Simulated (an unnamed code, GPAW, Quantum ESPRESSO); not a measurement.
# Angle-resolved view of bilayer GaSe, part 4 of 7

Aim: the bands that angle-resolved photoemission would see on bilayer GaSe, and the vacuum level.

From the literature, measured:
- Band energy, valence band maximum against Fermi level, 2 tetralayers: -1.8 eV (ARPES, 60 eV photons; MBE grown on bilayer graphene; 300 K; relative to Fermi level, so depends on doping and band alignment with the graphene substrate). “Tunable Quasiparticle Band Gap in Few Layer GaSe/graphene Van der Waals Heterostructures”, 2017, arxiv:1707.01288.

unnamed code, Quantum ESPRESSO 7.5 and GPAW 26.7.0; DFT, PBE, plane-wave PAW, default files, scalar-relativistic (the session's first sound run).

So far. Step 4 (Layer-resolved bands, DOS and potential): The largest force component on a free atom is 0.083 eV/Å. The relaxation held a dispersion term that this run leaves out, so the two needn't agree; the term doesn't enter the levels. Step 6 (With spin–orbit coupling): The path shows an indirect gap of 1.67 eV (valence top between K and Γ, conduction bottom at Γ). The least direct gap is 1.70 eV.

## Step 7: The same cell in Quantum ESPRESSO

This step: DFT, PBE, plane waves, ultrasoft GBRV pseudopotentials, scalar-relativistic (Quantum ESPRESSO 7.5).

The main run's cell is run in Quantum ESPRESSO, with other potentials, to see which digits hang on the program.

Input file scf.in:

```
&control
  calculation = 'scf'
  prefix = 'pes'
  outdir = './tmp'
  pseudo_dir = './pp'
  tprnfor = .true.
/
&system
  ibrav = 0
  nat = 8
  ntyp = 2
  ecutwfc = 40.0
  ecutrho = 200.0
  occupations = 'smearing'
  nbnd = 62
  smearing = 'fd'
  degauss = 0.00147
/
&electrons
  conv_thr = 4.8e-08
  mixing_beta = 0.3
  electron_maxstep = 120
  mixing_mode = 'local-TF'
/
ATOMIC_SPECIES
Se 78.9710 se_pbe_v1.uspp.F.UPF
Ga 69.7230 ga_pbe_v1.4.uspp.F.UPF
CELL_PARAMETERS angstrom
 3.742000000 0.000000000 0.000000000
 -1.871000000 3.240667061 0.000000000
 0.000000000 0.000000000 27.735200000
ATOMIC_POSITIONS crystal
Se 0.333333333 0.666666667 0.731311617
Ga 0.666666667 0.333333333 0.688227336
Ga 0.666666667 0.333333333 0.600159644
Se 0.333333333 0.666666667 0.557194590
Se 0.666666667 0.333333333 0.442805410
Ga 0.333333333 0.666666667 0.399840356
Ga 0.333333333 0.666666667 0.311772664
Se 0.666666667 0.333333333 0.268688383
K_POINTS automatic
12 12 1 0 0 0
```

On the command line:

```bash
$ OMP_NUM_THREADS=1 mpirun -n 8 pw.x -nk 8 -in scf.in > scf.out
```

Log:

```text
Program PWSCF v.7.5 starts

     This program is part of the open-source Quantum ESPRESSO suite
     for quantum simulation of materials; please cite
         "P. Giannozzi et al., J. Phys.:Condens. Matter 21 395502 (2009);
         "P. Giannozzi et al., J. Phys.:Condens. Matter 29 465901 (2017);
         "P. Giannozzi et al., J. Chem. Phys. 152 154105 (2020);
          URL
     in publications or presentations arising from this work. More details at

     Parallel version (MPI & OpenMP), running on       8 processor cores
     Number of MPI processes:                 8
     Threads/MPI process:                     1

     MPI processes distributed on     1 nodes
     149592 MiB available memory on the printing compute node when the environment starts

     Current dimensions of program PWSCF are:
     Max number of different atomic species (ntypx) = 10
     Max number of k-points (npk) =  40000
     Max angular momentum in pseudopotentials (lmaxx) =  4
     Message from routine setup:
     using ibrav=0 with symmetry is DISCOURAGED, use correct ibrav instead

     K-points division:     npool     =       8
     Subspace diagonalization in iterative solution of the eigenvalue problem:
     a serial algorithm will be used

     G-vector sticks info
     --------------------
     sticks:   dense  smooth     PW     G-vecs:    dense   smooth      PW
     Sum         685     559    163               108331    77677   12721

     Using Slab Decomposition

     bravais-lattice index     =            0
     lattice parameter (alat)  =       7.0714  a.u.
     unit-cell volume          =    2269.6877 (a.u.)^3
     number of atoms/cell      =            8
     number of atomic types    =            2
     number of electrons       =       100.00
     number of Kohn-Sham states=           62
     kinetic-energy cutoff     =      40.0000  Ry
     charge density cutoff     =     200.0000  Ry
     scf convergence threshold =      4.8E-08
     mixing beta               =       0.3000
     number of iterations used =            8  local-TF  mixing
     Exchange-correlation=  SLA  PW   PBX  PBC
                           (   1   4   3   4   0   0   0)

     celldm(1)=   7.071355  celldm(2)=   0.000000  celldm(3)=   0.000000
     celldm(4)=   0.000000  celldm(5)=   0.000000  celldm(6)=   0.000000

     crystal axes: (cart. coord. in units of alat)
               a(1) = (   1.000000   0.000000   0.000000 )
               a(2) = (  -0.500000   0.866025   0.000000 )
               a(3) = (   0.000000   0.000000   7.411865 )

     reciprocal axes: (cart. coord. in units 2 pi/alat)
               b(1) = (  1.000000  0.577350 -0.000000 )
               b(2) = (  0.000000  1.154701  0.000000 )
               b(3) = (  0.000000 -0.000000  0.134919 )

     PseudoPot. # 1 for Se read from file:
     ./pp/se_pbe_v1.uspp.F.UPF
     Pseudo is Ultrasoft + core correction, Zval =  6.0
     Generated by new atomic code, or converted to UPF format
     Using radial grid of  877 points,  6 beta functions with:
                l(1) =   0
                l(2) =   0
                l(3) =   1
                l(4) =   1
                l(5) =   2
                l(6) =   2
     Q(r) pseudized with  8 coefficients,  rinner =    1.300   1.300   1.300
                                                       1.300   1.300

     PseudoPot. # 2 for Ga read from file:
     ./pp/ga_pbe_v1.4.uspp.F.UPF
     Pseudo is Ultrasoft + core correction, Zval = 19.0
     Generated by new atomic code, or converted to UPF format
     Using radial grid of  871 points,  6 beta functions with:
                l(1) =   0
                l(2) =   0
                l(3) =   1
                l(4) =   1
                l(5) =   2
                l(6) =   2
     Q(r) pseudized with  8 coefficients,  rinner =    1.250   1.250   1.250
                                                       1.250   1.250

     atomic species   valence    mass     pseudopotential
     Se                6.00    78.97100     Se( 1.00)
     Ga               19.00    69.72300     Ga( 1.00)

     12 Sym. Ops., with inversion, found

   Cartesian axes

     site n.     atom                  positions (alat units)
         1        Se     tau(   1) = (  -0.0000000   0.5773503   5.4203832  )
         2        Ga     tau(   2) = (   0.5000000   0.2886751   5.1010483  )
         3        Ga     tau(   3) = (   0.5000000   0.2886751   4.4483024  )
         4        Se     tau(   4) = (  -0.0000000   0.5773503   4.1298513  )
         5        Se     tau(   5) = (   0.5000000   0.2886751   3.2820141  )
         6        Ga     tau(   6) = (  -0.0000000   0.5773503   2.9635629  )
         7        Ga     tau(   7) = (  -0.0000000   0.5773503   2.3108170  )
         8        Se     tau(   8) = (   0.5000000   0.2886751   1.9914821  )

     number of k points=    19  Fermi-Dirac smearing, width (Ry)=  0.0015
                       cart. coord. in units 2pi/alat
        k(    1) = (   0.0000000   0.0000000   0.0000000), wk =   0.0138889
        k(    2) = (   0.0000000   0.0962250   0.0000000), wk =   0.0833333
        k(    3) = (   0.0000000   0.1924501   0.0000000), wk =   0.0833333
        k(    4) = (   0.0000000   0.2886751   0.0000000), wk =   0.0833333
        k(    5) = (   0.0000000   0.3849002   0.0000000), wk =   0.0833333
        k(    6) = (   0.0000000   0.4811252   0.0000000), wk =   0.0833333
        k(    7) = (   0.0000000  -0.5773503   0.0000000), wk =   0.0416667
        k(    8) = (   0.0833333   0.1443376   0.0000000), wk =   0.0833333
        k(    9) = (   0.0833333   0.2405626   0.0000000), wk =   0.1666667
        k(   10) = (   0.0833333   0.3367877   0.0000000), wk =   0.1666667
        k(   11) = (   0.0833333   0.4330127   0.0000000), wk =   0.1666667
        k(   12) = (   0.0833333   0.5292377   0.0000000), wk =   0.1666667
        k(   13) = (   0.1666667   0.2886751   0.0000000), wk =   0.0833333
        k(   14) = (   0.1666667   0.3849002   0.0000000), wk =   0.1666667
        k(   15) = (   0.1666667   0.4811252   0.0000000), wk =   0.1666667
        k(   16) = (   0.1666667   0.5773503   0.0000000), wk =   0.0833333
        k(   17) = (   0.2500000   0.4330127   0.0000000), wk =   0.0833333
        k(   18) = (   0.2500000   0.5292377   0.0000000), wk =   0.1666667
        k(   19) = (   0.3333333   0.5773503   0.0000000), wk =   0.0277778

     Dense  grid:   108331 G-vectors     FFT dimensions: (  32,  32, 240)

     Smooth grid:    77677 G-vectors     FFT dimensions: (  30,  30, 216)

[...]
ethr =  1.19E-08,  avg # of iterations =  2.0

     negative rho (up, down):  3.982E-04 0.000E+00

     total energy              =   -1836.11329484 Ry
     estimated scf accuracy    <       0.00000404 Ry

     iteration # 15     ecut=    40.00 Ry     beta= 0.30
     Davidson diagonalization with overlap
     ethr =  4.04E-09,  avg # of iterations =  2.0

     negative rho (up, down):  4.114E-04 0.000E+00

     total energy              =   -1836.11329610 Ry
     estimated scf accuracy    <       0.00000075 Ry

     iteration # 16     ecut=    40.00 Ry     beta= 0.30
     Davidson diagonalization with overlap
     ethr =  7.48E-10,  avg # of iterations =  2.0

     negative rho (up, down):  4.501E-04 0.000E+00

     total energy              =   -1836.11329615 Ry
     estimated scf accuracy    <       0.00000016 Ry

     iteration # 17     ecut=    40.00 Ry     beta= 0.30
     Davidson diagonalization with overlap
     ethr =  1.61E-10,  avg # of iterations =  2.1

     negative rho (up, down):  4.601E-04 0.000E+00

     total energy              =   -1836.11329619 Ry
     estimated scf accuracy    <       0.00000010 Ry

     iteration # 18     ecut=    40.00 Ry     beta= 0.30
     Davidson diagonalization with overlap
     ethr =  9.90E-11,  avg # of iterations =  2.0

     negative rho (up, down):  4.614E-04 0.000E+00

     End of self-consistent calculation

          k = 0.0000 0.0000 0.0000 (  9675 PWs)   bands (ev):

   -92.6989 -92.6989 -92.6988 -92.6988 -92.6819 -92.6819 -92.6818 -92.6818
   -92.6582 -92.6581 -92.6355 -92.6354 -13.2800 -13.2797 -13.1497 -13.1497
   -13.1496 -13.1496 -13.0880 -13.0880 -13.0880 -13.0880 -13.0756 -13.0756
   -13.0756 -13.0756 -12.9486 -12.9416 -12.9349 -12.9349 -12.9348 -12.9348
   -12.4116 -12.2815 -12.1381 -12.0459  -5.2348  -5.0200  -2.7174  -2.1546
     0.4826   0.4826   0.5040   0.5759   0.5759   0.6536   0.6536   0.7004
     0.7004   1.2985   3.0237   3.5752   4.1323   4.1829   5.8810   5.8810
     5.9284   5.9284   6.3105   6.4795   7.2672   7.3589

          k = 0.0000 0.0962 0.0000 (  9635 PWs)   bands (ev):

   -92.6988 -92.6988 -92.6988 -92.6988 -92.6818 -92.6818 -92.6817 -92.6817
   -92.6582 -92.6581 -92.6355 -92.6354 -13.2806 -13.2800 -13.1733 -13.1706
   -13.1490 -13.1490 -13.1087 -13.1065 -13.0857 -13.0857 -13.0839 -13.0838
   -13.0728 -13.0727 -12.9643 -12.9611 -12.9353 -12.9353 -12.9053 -12.9042
   -12.3239 -12.1966 -12.0605 -11.9705  -5.1863  -4.9852  -2.6914  -2.1958
    -0.1417  -0.0131   0.0847   0.1279   0.3565   0.4559   0.5425   0.5969
     0.7314   1.3491   3.5395   3.9494   4.5665   4.6302   5.5463   5.6383
     6.0169   6.0529   6.4021   6.5756   6.9935   7.1594

          k = 0.0000 0.1925 0.0000 (  9660 PWs)   bands (ev):

   -92.6989 -92.6989 -92.6988 -92.6988 -92.6818 -92.6818 -92.6818 -92.6818
   -92.6582 -92.6581 -92.6354 -92.6354 -13.2865 -13.2847 -13.2173 -13.2121
[...]
6.2928   6.3049   6.4163   6.6192   6.8450   7.0765

          k = 0.0000 0.2887 0.0000 (  9692 PWs)   bands (ev):

[...]
6.3022   6.4282   6.5156   6.6015   7.1580   7.3077

          k = 0.0000 0.3849 0.0000 (  9678 PWs)   bands (ev):

[...]
5.9769   6.2451   6.4131   6.5701   7.7036   7.7543

          k = 0.0000 0.4811 0.0000 (  9698 PWs)   bands (ev):

[...]
5.6817   5.8464   6.3489   6.5464   8.1208   8.3361

          k = 0.0000-0.5774 0.0000 (  9724 PWs)   bands (ev):

[...]
5.5844   5.6986   6.3186   6.5289   8.0724   8.8827

          k = 0.0833 0.1443 0.0000 (  9671 PWs)   bands (ev):

[...]
6.3238   6.3334   6.4611   6.6483   6.8489   7.0835

          k = 0.0833 0.2406 0.0000 (  9677 PWs)   bands (ev):

[...]
6.3852   6.4761   6.5598   6.7391   7.0615   7.2707

          k = 0.0833 0.3368 0.0000 (  9695 PWs)   bands (ev):

[...]
6.1620   6.2415   6.3819   6.6035   7.4631   7.6318

          k = 0.0833 0.4330 0.0000 (  9695 PWs)   bands (ev):

[...]
5.9510   6.0430   6.1697   6.3688   8.1211   8.1641

          k = 0.0833 0.5292 0.0000 (  9720 PWs)   bands (ev):

[...]
5.7533   5.7767   6.2179   6.3211   8.2874   8.3406

          k = 0.1667 0.2887 0.0000 (  9665 PWs)   bands (ev):

[...]
6.6380   6.6835   6.7255   7.0057   7.2403   7.2918

          k = 0.1667 0.3849 0.0000 (  9696 PWs)   bands (ev):

[...]
6.5967   6.6640   6.7703   6.8009   7.6161   7.8577

          k = 0.1667 0.4811 0.0000 (  9715 PWs)   bands (ev):

[...]
6.4036   6.4631   6.5382   6.6502   7.8365   8.1908

          k = 0.1667 0.5774 0.0000 (  9749 PWs)   bands (ev):

[...]
6.3020   6.4021   6.5072   6.5442   7.7381   8.2176

          k = 0.2500 0.4330 0.0000 (  9697 PWs)   bands (ev):

[...]
6.6231   7.0380   7.2596   7.2764   7.9779   8.3238

          k = 0.2500 0.5292 0.0000 (  9733 PWs)   bands (ev):

[...]
-0.2693  -0.1839   3.5799   3.8435   4.2063   4.4212   5.4909   5.7693
     6.3557   6.9200   7.3545   7.4953   8.3596   8.4732

          k = 0.3333 0.5774 0.0000 (  9741 PWs)   bands (ev):

   -92.6992 -92.6991 -92.6991 -92.6990 -92.6821 -92.6821 -92.6821 -92.6821
   -92.6582 -92.6582 -92.6353 -92.6353 -13.3687 -13.3687 -13.2888 -13.2888
   -13.2416 -13.2416 -13.1636 -13.1634 -13.0866 -13.0866 -13.0621 -13.0621
   -13.0395 -13.0395 -12.9638 -12.9638 -12.9611 -12.9609 -12.8178 -12.8178
   -10.6623 -10.6623 -10.5673 -10.5673  -5.5215  -5.5215  -4.5299  -4.5299
    -2.9021  -2.7716  -2.4862  -2.3602  -1.1711  -1.1711  -0.6348  -0.6348
    -0.2947  -0.2947   3.3815   3.6980   4.3707   4.3707   5.7066   5.7066
     6.1311   6.8506   7.9210   7.9210   9.2768   9.2769

     the Fermi energy is     2.2785 ev

!    total energy              =   -1836.11329621 Ry
     estimated scf accuracy    <          2.3E-09 Ry
     smearing contrib. (-TS)   =       0.00000000 Ry
     internal energy E=F+TS    =   -1836.11329621 Ry

     The total energy is F=E-TS. E is the sum of the following terms:
     one-electron contribution =   -7150.03447488 Ry
     hartree contribution      =    3588.61915797 Ry
     xc contribution           =    -313.01656161 Ry
     ewald contribution        =    2038.31858232 Ry

     convergence has been achieved in  18 iterations

     negative rho (up, down):  4.614E-04 0.000E+00

     Forces acting on atoms (cartesian axes, Ry/au):

     atom    1 type  1   force =     0.00000000    0.00000000    0.00404941
     atom    2 type  2   force =    -0.00000000    0.00000000    0.00232236
     atom    3 type  2   force =     0.00000000   -0.00000000    0.00025466
     atom    4 type  1   force =     0.00000000    0.00000000   -0.00019159
     atom    5 type  1   force =     0.00000000    0.00000000    0.00019159
     atom    6 type  2   force =    -0.00000000   -0.00000000   -0.00025466
     atom    7 type  2   force =     0.00000000   -0.00000000   -0.00232236
     atom    8 type  1   force =     0.00000000   -0.00000000   -0.00404941

     Total force =     0.006617     Total SCF correction =     0.000147

     XML data file, charge density, pseudopotentials, collected wavefunctions

     Called by init_run:

     Called by electrons:

     Called by c_bands:

     Called by *egterg:

     Called by h_psi:

     General routines

     Parallel routines

=------------------------------------------------------------------------------=
   JOB DONE.
=------------------------------------------------------------------------------=
```

This step gave:

- free energy: -24981.5940 eV
- Fermi energy: 2.279 eV
- gap on the k-mesh: 1.675 eV

## Step 8: Quantum ESPRESSO: planar potential

pp.x writes the bare plus Hartree potential and average.x takes its planar mean, whose flat part in the vacuum is the vacuum level.

Input file pp.in:

```
&inputpp
  prefix = 'pes'
  outdir = './tmp'
  filplot = 'v.dat'
  plot_num = 11
/
```

Input file average.in:

```
1
v.dat
1.0
400
3
3.779
```

On the command line:

```bash
$ OMP_NUM_THREADS=1 pp.x -in pp.in > pp.out
$ OMP_NUM_THREADS=1 average.x < average.in > average.out
```

Log:

```text
[banner, memory and clock lines left out]
Program POST-PROC v.7.5 starts

          URL

     ./tmp/pes.save/

     IMPORTANT: XC functional enforced from input :
     Exchange-correlation= PBE
                           (   1   4   3   4   0   0   0)
     Any further DFT definition will be discarded
     Please, verify this is what you really want

     G-vector sticks info

     negative rho (up, down):  4.614E-04 0.000E+00

     Calling punch_plot, plot_num =  11
     Writing data to file  v.dat
     Message from routine chdens:
     namelist plot not found or invalid, exiting
```

Numbers from this step:

| Item | Value |
| --- | --- |
| ionisation potential, upper face | 5.490 eV |
| upper vacuum level less the lowest empty level (Kohn–Sham affinity) | 3.815 eV |
| ionisation potential, lower face | 5.490 eV |

From the valence-band maximum. Planar mean, electrostatic potential against z:

z (Å), planar mean, electrostatic potential (eV) and a bar from the least value:
```
        0        5.5 ##############################
        1        5.5 ##############################
        2        5.5 ##############################
        3        5.5 ##############################
        4        5.5 ##############################
        5        5.5 ##############################
        6        4.9 #############################
        7       -5.1 ###########
        8       -8.2 #####
        9       -5.2 ###########
       10        2.3 ########################
       11       -7.5 ######
       12      -11.0 
       13        0.3 ####################
       14        4.6 ############################
       15       -5.1 ###########
       16       -8.3 #####
       17       -5.2 ###########
       18        2.3 ########################
       19       -7.5 ######
       20      -10.9 
       21        0.3 #####################
       22        5.2 ##############################
       23        5.5 ##############################
       24        5.5 ##############################
       25        5.5 ##############################
       26        5.5 ##############################
       27        5.5 ##############################
```

(Continued in part 5 of 7.)

[Logs are printed without paths, hosts, clocks, repeated set-up lines and the standing remarks that a program may print on its own settings, such as how far it seeks lower states.]

[Hosts, paths, dates, database ids (printed as entryN), source tags and the programs' standing remarks are cut or masked in the printed files.]

[Maps of the electrostatic potential energy from the unnamed code leave out the sawtooth potential of an applied field or a dipole correction, so their vacuum need not be flat; work functions include it.]
